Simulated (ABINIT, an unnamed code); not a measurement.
## CaO (P6_3/mmc): G0W0 with ABINIT, start to end

How does a plane-wave GW calculation on CaO (P6_3/mmc) run from the first input to the gap?

Calculated with ABINIT 10.8.3; LDA and many-body steps on it, plane waves.

### 1. Starting point

Symmetry: P6_3/mmc, No. 194, hexagonal system. Conventional cell: a = 3.992 Å, b = 3.992 Å, c = 4.785 Å, α = 90.00°, β = 90.00°, γ = 120.00°. Nearest to Ca lie 5 O at 2.30 to 2.39 Å. Nearest to O lie 5 Ca at 2.30 to 2.39 Å. Farther neighbours and most contacts between anions are not listed.

The cell and positions are those that the Materials Project relaxed with its own functionals (PBE, PBE+U or r2SCAN), kept fixed. This is not the form that CaO usually takes at ambient conditions.

### 2. Ground state

This step: ABINIT 10.8.3; DFT, LDA, plane waves, norm-conserving pseudopotentials.

The ground-state density comes first.

Input file run.abi:

```
acell 3*1.0 Angstrom
rprim 
  3.991975824494 -0.000000000024 0.000000000000
  -1.995987912227 3.457152475317 0.000000000000
  0.000000000000 0.000000000000 4.784840010000
ntypat 2
znucl 20 8
natom 4
typat 1 1 2 2
xred 
  0.333333333333 0.666666666667 0.750000000000
  0.666666666667 0.333333333333 0.250000000000
  0.333333333333 0.666666666667 0.250000000000
  0.666666666667 0.333333333333 0.750000000000
pp_dirpath "pseudos"
pseudos "Ca.upf, O.upf"
ecut 36
ngkpt 6 6 4
nshiftk 1
shiftk 0 0 0
kptopt 1
chksymbreak 0
nband 22
occopt 1
tolvrs 1e-10
nstep 60
prtwf 0
optforces 0
optstress 0
indata_prefix "in"
outdata_prefix "out"
tmpdata_prefix "tmp"
```

Launch:

```console
$ OMP_NUM_THREADS=1 mpirun -n 4 abinit run.abi > log
```

Numbers of over 12 decimals in the logs are rounded to 6 here.

What it wrote:

```text
.Version 10.8.3 of ABINIT. v10.8.2 released Aug 2026.

 Symmetries : space group P6_3/m m c (#194); Bravais hP (primitive hexag.)
================================================================================
 Values of the parameters that define the memory need of the present run
     intxc =       0    ionmov =       0      iscf =       7    lmnmax =       6
     lnmax =       6     mgfft =      50  mpssoang =       3    mqgrid =    3001
     natom =       4  nloc_mem =       1    nspden =       1   nspinor =       1
    nsppol =       1      nsym =      24    n1xccc =    2501    ntypat =       2
    occopt =       1   xclevel =       1
-    mband =          22        mffmem =           1         mkmem =           6
       mpw =        4632          nfft =      101250          nkpt =          21
================================================================================
  Rough estimation (10% accuracy) of disk space for files :
================================================================================

--------------------------------------------------------------------------------
------------- Echo of variables that govern the present computation ------------
--------------------------------------------------------------------------------
 -outvars: echo values of preprocessed input variables --------
            acell      1.8897261259E+00  1.8897261259E+00  1.8897261259E+00 Bohr

      chksymbreak           0
             ecut      3.60000000E+01 Hartree
-          fftalg         312

              ixc       -1012
              kpt      0.00000000E+00  0.00000000E+00  0.00000000E+00
                       1.66666667E-01  0.00000000E+00  0.00000000E+00
                       3.33333333E-01  0.00000000E+00  0.00000000E+00
                       5.00000000E-01  0.00000000E+00  0.00000000E+00
                       1.66666667E-01  1.66666667E-01  0.00000000E+00
                       3.33333333E-01  1.66666667E-01  0.00000000E+00
                       3.33333333E-01  3.33333333E-01  0.00000000E+00
                       0.00000000E+00  0.00000000E+00  2.50000000E-01
                       1.66666667E-01  0.00000000E+00  2.50000000E-01
   [... 10 further rows ...]
                       3.33333333E-01  1.66666667E-01  5.00000000E-01
                       3.33333333E-01  3.33333333E-01  5.00000000E-01
         kptrlatt        6    0    0      0    6    0      0    0    4
          kptrlen      3.61681487E+01
P           mkmem           6
            natom           4
            nband          22
            ngfft          45      45      50
             nkpt          21
            nstep          60
             nsym          24
           ntypat           2
              occ      2.000000  2.000000  2.000000  2.000000  2.000000  2.000000
                       2.000000  2.000000  2.000000  2.000000  2.000000  2.000000
                       2.000000  2.000000  2.000000  2.000000  0.000000  0.000000
                       0.000000  0.000000  0.000000  0.000000
        optforces           0
        optstress           0
            prtwf           0
            rprim      3.9919758245E+00 -2.4000000000E-11  0.0000000000E+00
[...]
spgroup         194

           tolvrs      1.00000000E-10

             xred      3.3333333333E-01  6.6666666667E-01  7.5000000000E-01
[...]
znucl       20.00000    8.00000

================================================================================

 chkinp: Checking input parameters for consistency.

================================================================================
== DATASET  1 ==================================================================
-   mpi_nproc: 4, omp_nthreads: 1 (-1 if OMP is not activated)

--- !DatasetInfo
iteration_state: {dtset: 1, }
dimensions: {natom: 4, nkpt: 21, mband: 22, nsppol: 1, nspinor: 1, nspden: 1, mpw: 4632, }
cutoff_energies: {ecut:  36.0, pawecutdg:  -1.0, }
electrons: {nelect:   3.20000000E+01, charge:   0.00000000E+00, occopt:   1.00000000E+00, tsmear:   1.00000000E-02, }

 Real(R)+Recip(G) space primitive vectors, cartesian coordinates (Bohr,Bohr^-1):
 R(1)=  7.5437410  0.0000000  0.0000000  G(1)=  0.1325602  0.0765337  0.0000000
 R(2)= -3.7718705  6.5330714  0.0000000  G(2)=  0.0000000  0.1530674  0.0000000
 R(3)=  0.0000000  0.0000000  9.0420372  G(3)=  0.0000000  0.0000000  0.1105945
 Unit cell volume ucvol=  4.4562594E+02 bohr^3
 Angles (23,13,12)=  9.00000000E+01  9.00000000E+01  1.20000000E+02 degrees

 getcut: wavevector=  0.0000  0.0000  0.0000  ngfft=  45  45  50
         ecut(hartree)=     36.000   => boxcut(ratio)=   2.04733

--- Pseudopotential description ------------------------------------------------
- Ca Generated using ONCVPSP code by D. R. Hamann
- 20.00000  10.00000  180309                  znucl, zion, pspdat
12 -1012 2 -1 1724                            pspcod,pspxc,lmax,lloc,mmax
     nproj     2     2     2
  pspatm : epsatm=   12.51424511
         --- l  ekb(1:nproj) -->
[...]
pspatm: atomic psp has been read  and splines computed

- O Generated using ONCVPSP code by D. R. Hamann
-  8.00000   6.00000  201201                  znucl, zion, pspdat
12 -1012 2 -1 926                             pspcod,pspxc,lmax,lloc,mmax
     nproj     2     2     1
  pspatm : epsatm=    6.27558587
         --- l  ekb(1:nproj) -->
[...]
2   -1.033686
 pspatm: atomic psp has been read  and splines computed

   1.20254918E+03                                ecore*ucvol(ha*bohr**3)
--------------------------------------------------------------------------------

_setup2: Arith. and geom. avg. npw (full set) are    4596.507    4596.494

================================================================================

--- !BeginCycle
iteration_state: {dtset: 1, }
solver: {iscf: 7, nstep: 60, nline: 4, wfoptalg: 0, }
tolerances: {tolvrs: 1.00E-10, }

     iter   Etot(hartree)      deltaE(h)  residm     vres2
 ETOT  1  -110.24515123411    -1.102E+02 8.268E-02 1.416E+03
 ETOT  2  -109.69102037968     5.541E-01 3.968E-02 3.282E+03
 ETOT  3  -110.62541608174    -9.344E-01 9.643E-03 8.857E+01
 ETOT  4  -110.64715296805    -2.174E-02 5.240E-03 1.648E+00
 ETOT  5  -110.64730940241    -1.564E-04 1.720E-03 2.132E-01
 ETOT  6  -110.64732300400    -1.360E-05 3.033E-03 7.156E-02
 ETOT  7  -110.64734378125    -2.078E-05 7.010E-04 7.167E-05
 ETOT  8  -110.64734384403    -6.279E-08 1.355E-03 2.965E-05
 ETOT  9  -110.64734385163    -7.601E-09 6.352E-04 6.789E-06
 ETOT 10  -110.64734385316    -1.530E-09 7.181E-04 1.090E-07
 ETOT 11  -110.64734385319    -2.346E-11 5.394E-04 5.207E-09
 ETOT 12  -110.64734385319     1.435E-12 5.548E-04 4.360E-11

 At SCF step   12       vres2   =  4.36E-11 < tolvrs=  1.00E-10 =>converged.

--- !ResultsGS
iteration_state: {dtset: 1, }
comment   : Summary of ground state results
lattice_vectors:
- [  7.5437410,  -0.0000000,   0.0000000, ]
- [ -3.7718705,   6.5330714,   0.0000000, ]
- [  0.0000000,   0.0000000,   9.0420372, ]
lattice_lengths: [   7.54374,    7.54374,    9.04204, ]
lattice_angles: [ 90.000,  90.000, 120.000, ] # degrees, (23, 13, 12)
lattice_volume:   4.4562594E+02
convergence: {deltae:  1.435E-12, res2:  4.360E-11, residm:  5.548E-04, diffor:  0.000E+00, }
etotal    :  -1.10647344E+02
entropy   :   0.00000000E+00
fermie    :   1.17919067E-01
cartesian_stress_tensor: null
pressure_GPa: null
xred      :
- [  3.3333E-01,   6.6667E-01,   7.5000E-01, Ca]
- [  6.6667E-01,   3.3333E-01,   2.5000E-01, Ca]
- [  3.3333E-01,   6.6667E-01,   2.5000E-01,  O]
- [  6.6667E-01,   3.3333E-01,   7.5000E-01,  O]
cartesian_forces: null
force_length_stats: {min: null, max: null, mean: null, }

 Integrated electronic density in atomic spheres:
 ------------------------------------------------
 Atom  Sphere_radius  Integrated_density
[...]
4        2.00000          6.12600950
================================================================================

 ----iterations are completed or convergence reached----

 Mean square residual over all n,k,spin=   66.084E-07; max=  55.477E-05
 reduced coordinates (array xred) for    4 atoms
       0.333333333333      0.666666666667      0.750000000000
       0.666666666667      0.333333333333      0.250000000000
       0.333333333333      0.666666666667      0.250000000000
       0.666666666667      0.333333333333      0.750000000000
 rms dE/dt=  0.0000E+00; max dE/dt=  0.0000E+00; dE/dt below (all hartree)
    1       0.000000000000      0.000000000000      0.000000000000
    2       0.000000000000      0.000000000000      0.000000000000
    3       0.000000000000      0.000000000000      0.000000000000
    4       0.000000000000      0.000000000000      0.000000000000

 cartesian coordinates (angstrom) at end:
    1      1.333e-11     2.304768     3.588630
    2      1.995988     1.152384     1.196210
    3      1.333e-11     2.304768     1.196210
    4      1.995988     1.152384     3.588630
 length scales=  1.889726125908  1.889726125908  1.889726125908 bohr
              =  1.000000000000  1.000000000000  1.000000000000 angstroms
 prteigrs : about to open file out_EIG
 Fermi (or HOMO) energy (hartree) =   0.11792   Average Vxc (hartree)=  -0.36889
 Eigenvalues (hartree) for nkpt=  21  k points:
 kpt#   1, nband= 22, wtk=  0.00694, kpt=  0.0000  0.0000  0.0000 (reduced coord)
  -1.24828   -1.24318   -0.57186   -0.56237   -0.56237   -0.55481   -0.55481   -0.54976
  -0.43535   -0.42828    0.07369    0.07369    0.07526    0.07526    0.07742    0.11792
   0.22900    0.33928    0.33928    0.39865    0.39996    0.42659
 prteigrs : prtvol=0 or 1, do not print more k-points.

--- !EnergyTerms
iteration_state     : {dtset: 1, }
comment             : Components of total free energy in Hartree
kinetic             :  4.87578942484868E+01
hartree             :  2.66010262668600E+01
xc                  : -2.29131823169142E+01
Ewald energy        : -7.46763748494896E+01
psp_core            :  2.69856192135468E+00
local_psp           : -9.21173558015873E+01
non_local_psp       :  1.00208667810353E+00
total_energy        : -1.10647343853186E+02
total_energy_eV     : -3.01086761068091E+03
band_energy         : -1.24869675651323E+01

== END DATASET(S) ==============================================================
================================================================================

 -outvars: echo values of variables after computation  --------
           etotal     -1.1064734385E+02
            nband          22
             nkpt          21
          spgroup         194
 [... the other variables as echoed above ...]

 Calculation completed.
```

Wall time 24 s (4 MPI ranks of Arm Neoverse V2, shared host); peak memory 0.35 GiB; 95 s of CPU time.

This step gave:

```yaml
total_energy: -3010.8676 eV
gap: 3.023 eV
k_of_the_valence_top: 0, 0, 0
k_of_the_conduction_bottom: 0, 0, 0
least_direct_gap: 3.023 eV
```

The gap is direct, at Γ.

### 3. Empty states on the mesh, 3×3×2 mesh, 52 bands

The sums over transitions need many empty states on a uniform mesh; this step solves for them.

Changes to run.abi since step 2:

```diff
@@ -17,3 +17,3 @@
 ecut 36
-ngkpt 6 6 4
+ngkpt 3 3 2
 nshiftk 1
@@ -22,9 +22,10 @@
 chksymbreak 0
-nband 22
-occopt 1
-tolvrs 1e-10
+iscf -2
+irdden 1
+istwfk *1
+nband 52
+nbdbuf 4
+tolwfr 1e-09
 nstep 60
-prtwf 0
-optforces 0
-optstress 0
+prtvol 0
 indata_prefix "in"
```

What it wrote:

```text
.Version 10.8.3 of ABINIT. v10.8.2 released Aug 2026.

 Symmetries : space group P6_3/m m c (#194); Bravais hP (primitive hexag.)
[... echo of the input left out ...]
== DATASET  1 ==================================================================
-   mpi_nproc: 4, omp_nthreads: 1 (-1 if OMP is not activated)

--- !DatasetInfo
iteration_state: {dtset: 1, }
dimensions: {natom: 4, nkpt: 6, mband: 52, nsppol: 1, nspinor: 1, nspden: 1, mpw: 4632, }
cutoff_energies: {ecut:  36.0, pawecutdg:  -1.0, }
electrons: {nelect:   3.20000000E+01, charge:   0.00000000E+00, occopt:   1.00000000E+00, tsmear:   1.00000000E-02, }

 Real(R)+Recip(G) space primitive vectors, cartesian coordinates (Bohr,Bohr^-1):
 R(1)=  7.5437410  0.0000000  0.0000000  G(1)=  0.1325602  0.0765337  0.0000000
 R(2)= -3.7718705  6.5330714  0.0000000  G(2)=  0.0000000  0.1530674  0.0000000
 R(3)=  0.0000000  0.0000000  9.0420372  G(3)=  0.0000000  0.0000000  0.1105945
 Unit cell volume ucvol=  4.4562594E+02 bohr^3
 Angles (23,13,12)=  9.00000000E+01  9.00000000E+01  1.20000000E+02 degrees

 getcut: wavevector=  0.0000  0.0000  0.0000  ngfft=  45  45  50
         ecut(hartree)=     36.000   => boxcut(ratio)=   2.04733

--- Pseudopotential description ------------------------------------------------
- Ca Generated using ONCVPSP code by D. R. Hamann
- 20.00000  10.00000  180309                  znucl, zion, pspdat
12 -1012 2 -1 1724                            pspcod,pspxc,lmax,lloc,mmax
     nproj     2     2     2
  pspatm : epsatm=   12.51424511
         --- l  ekb(1:nproj) -->
             0   10.026170    0.975458
             1    2.942990    0.445396
             2   -3.490458   -1.115963
 pspatm: atomic psp has been read  and splines computed

- O Generated using ONCVPSP code by D. R. Hamann
-  8.00000   6.00000  201201                  znucl, zion, pspdat
12 -1012 2 -1 926                             pspcod,pspxc,lmax,lloc,mmax
     nproj     2     2     1
  pspatm : epsatm=    6.27558587
         --- l  ekb(1:nproj) -->
[...]
2   -1.033686
 pspatm: atomic psp has been read  and splines computed

--------------------------------------------------------------------------------

================================================================================
 prteigrs : about to open file out_EIG
 Non-SCF case, kpt    1 (  0.00000  0.00000  0.00000), residuals and eigenvalues=
  3.53E-10  4.11E-10  1.33E-10  2.19E-10  4.28E-10  4.43E-10  6.02E-10  6.17E-10
  6.26E-10  6.97E-10  1.04E-10  6.93E-10  2.66E-10  9.37E-10  7.03E-10  7.84E-10
  3.49E-10  8.37E-11  4.00E-10  3.93E-10  2.96E-10  1.83E-10  5.18E-10  2.22E-10
[...]
8.06E-10  1.95E-06  3.79E-05  9.69E-05
 -1.2483E+00 -1.2432E+00 -5.7186E-01 -5.6237E-01 -5.6237E-01 -5.5481E-01
 -5.5481E-01 -5.4976E-01 -4.3535E-01 -4.2828E-01  7.3691E-02  7.3691E-02
  7.5264E-02  7.5264E-02  7.7420E-02  1.1792E-01  2.2900E-01  3.3928E-01
[...]
9.0308E-01  9.0308E-01  9.1614E-01  9.1614E-01  9.2159E-01  9.6387E-01
  1.0946E+00  1.1102E+00  1.1102E+00  1.1262E+00  1.2002E+00  1.2119E+00
  1.2331E+00  1.3271E+00  1.3272E+00  1.3531E+00
 prteigrs : prtvol=0 or 1, do not print more k-points.

--- !ResultsGS
iteration_state: {dtset: 1, }
comment   : Summary of ground state results
lattice_vectors:
- [  7.5437410,  -0.0000000,   0.0000000, ]
- [ -3.7718705,   6.5330714,   0.0000000, ]
- [  0.0000000,   0.0000000,   9.0420372, ]
lattice_lengths: [   7.54374,    7.54374,    9.04204, ]
lattice_angles: [ 90.000,  90.000, 120.000, ] # degrees, (23, 13, 12)
lattice_volume:   4.4562594E+02
convergence: {deltae:  0.000E+00, res2:  0.000E+00, residm:  9.895E-10, diffor:  0.000E+00, }
etotal    :  -1.10647344E+02
entropy   :   0.00000000E+00
fermie    :   1.17919067E-01
cartesian_stress_tensor: null
pressure_GPa: null
xred      :
- [  3.3333E-01,   6.6667E-01,   7.5000E-01, Ca]
- [  6.6667E-01,   3.3333E-01,   2.5000E-01, Ca]
- [  3.3333E-01,   6.6667E-01,   2.5000E-01,  O]
- [  6.6667E-01,   3.3333E-01,   7.5000E-01,  O]
cartesian_forces: null
force_length_stats: {min: null, max: null, mean: null, }

 Integrated electronic density in atomic spheres:
 ------------------------------------------------
 Atom  Sphere_radius  Integrated_density
[...]
================================================================================

 ----iterations are completed or convergence reached----

 Mean square residual over all n,k,spin=   46.655E-11; max=  98.949E-11
 reduced coordinates (array xred) for    4 atoms
[...]
0.333333333333      0.666666666667      0.250000000000
       0.666666666667      0.333333333333      0.750000000000

 cartesian coordinates (angstrom) at end:
    1      1.333e-11     2.304768     3.588630
    2      1.995988     1.152384     1.196210
    3      1.333e-11     2.304768     1.196210
    4      1.995988     1.152384     3.588630
 length scales=  1.889726125908  1.889726125908  1.889726125908 bohr
              =  1.000000000000  1.000000000000  1.000000000000 angstroms
 prteigrs : about to open file out_EIG
 Eigenvalues (hartree) for nkpt=   6  k points:
 kpt#   1, nband= 52, wtk=  0.05556, kpt=  0.0000  0.0000  0.0000 (reduced coord)
[...]
0.71911    0.75130    0.77564    0.77564    0.90308    0.90308    0.91614    0.91614
   0.92159    0.96387    1.09456    1.11022    1.11022    1.12617    1.20022    1.21192
   1.23312    1.32714    1.32718    1.35310
 prteigrs : prtvol=0 or 1, do not print more k-points.

== END DATASET(S) ==============================================================
================================================================================

 -outvars: echo values of variables after computation  --------
            nband          52
             nkpt           6
          spgroup         194
 [... the other variables as echoed above ...]

 Calculation completed.
```

Run time: 11 s. Hardware: 4 MPI ranks; peak memory 0.28 GiB; 43 s of CPU time.

Numbers from this step:

- gap: 3.023 eV
- k of the valence top: 0, 0, 0
- k of the conduction bottom: 0, 0, 0
- least direct gap: 3.023 eV
- k points computed: 6
- lowest point of the top converged band, above the valence top: 27.56 eV

On this mesh the gap is 3.023 eV.

(Continued in part 2 of 2.)

[Paths, hosts, dates, memory and timing lines, banners, echoed tables and standing remarks are left out of the program output.]

[Logs are printed without paths, hosts, clocks, repeated set-up lines and the standing remarks that a program may print on its own settings, such as how far it seeks lower states.]

[Runs of the session that timed out or met a known fault of the program may be left out.]

[Hosts, paths, dates, database ids (printed as entryN), source tags and the programs' standing remarks are cut or masked in the printed files.]

[G0W0 gaps are taken among the corrected bands and points alone; a level outside them can change the order at an edge.]

[Where the unnamed code stands beside ABINIT at settings called matched, ABINIT's density can come from a denser mesh and the files from another edition; pairs whose starting gaps differed by over 0.03 eV were left out, so agreement reads better than it is.]
